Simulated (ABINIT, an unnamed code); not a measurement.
# Excitons of AlN (P6_3mc): kernels and approximations, part 2 of 2

Aim: the absorption spectrum of AlN (P6_3mc) with electron-hole interaction, and what each part of the kernel does.

ABINIT 10.8.3.22 (patched build) and the unnamed code; LDA and many-body steps on it, plane waves. Known limits of the many-body steps: not at the basis limit; coarse k mesh; bindings not settled in the k mesh.

So far. Step 9 (Dielectric constant by perturbation theory): The field response gives a mean ε∞ of 4.51, which the model screening below takes as its input. Step 11 (Empty states on the mesh, 6×6×4 mesh, 24 bands): On this mesh the gap is 4.599 eV.

The database entry behind the starting cell differs from later determinations by our own check (inner coordinate u about 0.002 short), so it need not match the best structure at ambient conditions.

### 12. Denser, shifted k mesh (6×6×4) (continued)

Mean over the three Cartesian directions of q; broadening 0.15 eV; transition window only. Limits: finite bands, cutoff and mesh; exciton not shown settled in the k mesh. ε₂ against photon energy; read off at these points:

```csv
photon energy (eV),BSE,no electron-hole interaction,"Kohn-Sham, no shift"
0.00,0,0,0
0.50,0.00817,0.0045,0.0075
1.00,0.0168,0.00923,0.0154
1.50,0.0266,0.0144,0.0244
2.00,0.0383,0.0202,0.0352
2.50,0.0534,0.027,0.0492
3.00,0.0739,0.0354,0.0688
3.50,0.104,0.0462,0.0998
4.00,0.155,0.061,0.164
4.50,0.257,0.0831,0.542
5.00,0.591,0.121,0.912
5.50,3.07,0.220,1.40
6.00,4.34,0.854,3.38
6.50,7.57,1.16,5.60
6.80,12.2,1.39,6.63
7.00,9.08,1.89,7.69
7.50,7.82,4.59,8.81
8.00,7.94,6.44,7.07
8.50,4.70,8.11,4.92
8.80,3.85,8.81,5.44
9.00,3.43,8.24,5.58
9.50,3.87,6.33,5.11
10.00,3.65,5.22,5.32
10.50,3.78,5.19,5.23
11.00,3.46,5.10,4.46
11.50,3.50,4.92,3.20
```

### 13. Empty states on the mesh, 6×6×4 mesh, 24 bands

This step: DFT, LDA, plane waves, norm-conserving pseudopotentials.

The input, run.abi:

```
acell 3*1.0 Angstrom
rprim 
  3.113000000011 -0.000000000003 0.000000000000
  -1.556500000003 2.695937081992 0.000000000000
  0.000000000000 0.000000000000 4.981000000000
ntypat 2
znucl 13 7
natom 4
typat 1 1 2 2
xred 
  0.333333333333 0.666666666667 0.000000000000
  0.666666666667 0.333333333333 0.500000000000
  0.333333333333 0.666666666667 0.380000000000
  0.666666666667 0.333333333333 0.880000000000
pp_dirpath "pseudos"
pseudos "Al.upf, N.upf"
ecut 36
ngkpt 6 6 4
nshiftk 1
shiftk 0.11 0.21 0.31
kptopt 3
chksymbreak 0
iscf -2
irdden 1
istwfk *1
nband 24
nbdbuf 4
tolwfr 1e-09
nstep 60
prtvol 0
indata_prefix "in"
outdata_prefix "out"
tmpdata_prefix "tmp"
```

The run is started by

```
$ abinit run.abi > log
```

Numbers from this step:

```yaml
gap: 4.599 eV
k_of_the_valence_top: 0.0183, 0.035, 0.0775
k_of_the_conduction_bottom: 0.0183, 0.035, 0.0775
least_direct_gap: 4.599 eV
k_points_computed: 144
lowest_point_of_the_top_converged_band_above_the_valence_top: 17.49 eV
```

On this mesh the gap is 4.599 eV.

### 14. Denser, shifted k mesh (6×6×4)

This step: Bethe-Salpeter equation on LDA with a scissors shift, plane waves, norm-conserving pseudopotentials.

run.abi: that of step 13 with these lines changed.

```diff
@@ -22,10 +22,23 @@
 chksymbreak 0
-iscf -2
+istwfk *1
+occopt 1
+irdwfk 1
+optdriver 99
+bs_calctype 1
+mbpt_sciss 1.316 eV
+bs_loband 3
+nband 12
+bs_exchange_term 1
+bs_coulomb_term 21
+bs_coupling 0
+bs_algorithm 2
+bs_freq_mesh 0 12 0.1 eV
+zcut 0.15 eV
+ecuteps 3
+ecutwfn 18
+inclvkb 2
+mdf_epsinf 4.51
 irdden 1
-istwfk *1
-nband 24
-nbdbuf 4
-tolwfr 1e-09
-nstep 60
-prtvol 0
+bs_haydock_niter 300
+bs_haydock_tol -0.02 0
 indata_prefix "in"
```

The run is started by

```
$ abinit run.abi > log
```

This step gave:

```
direct gap of the transition levels : 5.915 eV
transitions in the window           : 3456
Coulomb term of one mesh cell       : 0.4984 eV
```

### 15. First band above the last

run.abi: that of step 14 with these lines changed.

```diff
@@ -17,6 +17,6 @@
 ecut 36
-ngkpt 6 6 4
+ngkpt 3 3 2
 nshiftk 1
-shiftk 0.11 0.21 0.31
-kptopt 3
+shiftk 0 0 0
+kptopt 1
 chksymbreak 0
@@ -28,17 +28,14 @@
 mbpt_sciss 1.316 eV
-bs_loband 3
-nband 12
+bs_loband 11
+nband 10
 bs_exchange_term 1
-bs_coulomb_term 21
+bs_coulomb_term 11
 bs_coupling 0
-bs_algorithm 2
-bs_freq_mesh 0 12 0.1 eV
+bs_algorithm 1
+bs_freq_mesh 0 9 0.05 eV
 zcut 0.15 eV
-ecuteps 3
+ecuteps 4
 ecutwfn 18
 inclvkb 2
-mdf_epsinf 4.51
-irdden 1
-bs_haydock_niter 300
-bs_haydock_tol -0.02 0
+irdscr 1
 indata_prefix "in"
```

The run is started by

```
$ abinit run.abi > log
```

Hardware: 1 MPI rank.

The run stopped with an error.

The program's words: Wrong number of transitions: my_hsize= 0

The fault put into this input: a window without a filled band.

### 16. The runs together

```csv
run,mesh,transitions,broadening (eV),direct gap (eV),lowest state (eV),binding (eV),mesh cell's term (eV),tallest peak (eV),height
excitons,3×3×2,432,0.15,5.571,4.788,0.783,0.890,7.10,29.5
triplet (no exchange term),3×3×2,180,0.15,5.571,4.724,0.847,0.890,-,-
beyond Tamm-Dancoff,3×3×2,180,0.15,5.571,4.800,0.771,0.890,7.10,23.7
RPA with local fields (no direct term),3×3×2,432,0.15,5.571,-,-,-,8.80,21.2
model screening,3×3×2,432,0.15,5.571,-,-,0.997,7.00,25.5
"denser, shifted k mesh (6×6×4)",6×6×4,3456,0.15,5.915,-,-,0.498,6.80,12.2
"denser, shifted k mesh (6×6×4)",6×6×4,3456,0.15,5.915,-,-,0.498,6.80,12.2
```

### 17. Results

| Quantity | Value |
| --- | --- |
| excitons | lowest state 4.788 eV (not settled in the k mesh) |
| triplet (no exchange term) | lowest state 4.724 eV (not settled in the k mesh) |
| beyond Tamm-Dancoff | lowest state 4.800 eV (not settled in the k mesh) |
| RPA with local fields (no direct term) | tallest peak 8.8 eV |
| model screening | tallest peak 7.0 eV |
| denser, shifted k mesh (6×6×4) | tallest peak 6.8 eV |
| denser, shifted k mesh (6×6×4) | tallest peak 6.8 eV |

On the 3×3×2 mesh the lowest exciton lies at 4.788 eV, 0.783 eV below the direct gap; one cell of the mesh carries a screened Coulomb term of 0.89 eV by a cubic estimate, rough for this lattice, so this binding is not shown settled. Triplet (no exchange term), against «excitons (3×3×2)»: the lowest state moves by −0.063 eV (keys changed: bs_loband, nband, bs_exchange_term and bs_freq_mesh). Triplets are dark. Beyond Tamm-Dancoff, against «excitons (3×3×2)»: the lowest state moves by +0.012 eV (keys changed: bs_loband, nband, bs_coupling and bs_freq_mesh). RPA with local fields (no direct term), against «excitons (3×3×2)»: the tallest peak goes from 7.10 eV to 8.80 eV (keys changed: bs_coulomb_term, bs_algorithm, bs_haydock_niter and bs_haydock_tol). Model screening, against «excitons (3×3×2)»: the tallest peak goes from 7.10 eV to 7.00 eV (keys changed: bs_coulomb_term, bs_algorithm, irdscr, mdf_epsinf, irdden, bs_haydock_niter and bs_haydock_tol). Denser, shifted k mesh (6×6×4), against «model screening (3×3×2)»: the tallest peak goes from 7.00 eV to 6.80 eV (keys changed: ngkpt, shiftk, kptopt and ecuteps). Denser, shifted k mesh (6×6×4), against «denser, shifted k mesh (6×6×4)»: the tallest peak stays. For «beyond Tamm-Dancoff» the program prints the energy to 0.01 eV alone, so further digits and smaller shifts mean nothing. A rigid shift treats all transitions alike. In the G0W0 table the openings from the upper filled bands to the empty bands at the same k run from +1.32 to +1.49 eV (median +1.40), where the shift is +1.32 eV, so peaks stand off by such differences. Lines within a few meV of each other can be one level split by numerical noise, or distinct levels. Screening is static and electronic alone, and only transitions inside the band window count. The 3×3×2 mesh is coarse for this cell, which bears on the long-range parts of exchange and screening.

[Paths, hosts, dates, memory and timing lines, banners, echoed tables and standing remarks are left out of the program output.]

[Logs are printed without paths, hosts, clocks, repeated set-up lines and the standing remarks that a program may print on its own settings, such as how far it seeks lower states.]

[Runs of the session that timed out or met a known fault of the program may be left out.]

[Hosts, paths, dates, database ids (printed as entryN), source tags and the programs' standing remarks are cut or masked in the printed files.]

[G0W0 gaps are taken among the corrected bands and points alone; a level outside them can change the order at an edge.]

[Where the unnamed code stands beside ABINIT at settings called matched, ABINIT's density can come from a denser mesh and the files from another edition; pairs whose starting gaps differed by over 0.03 eV were left out, so agreement reads better than it is.]
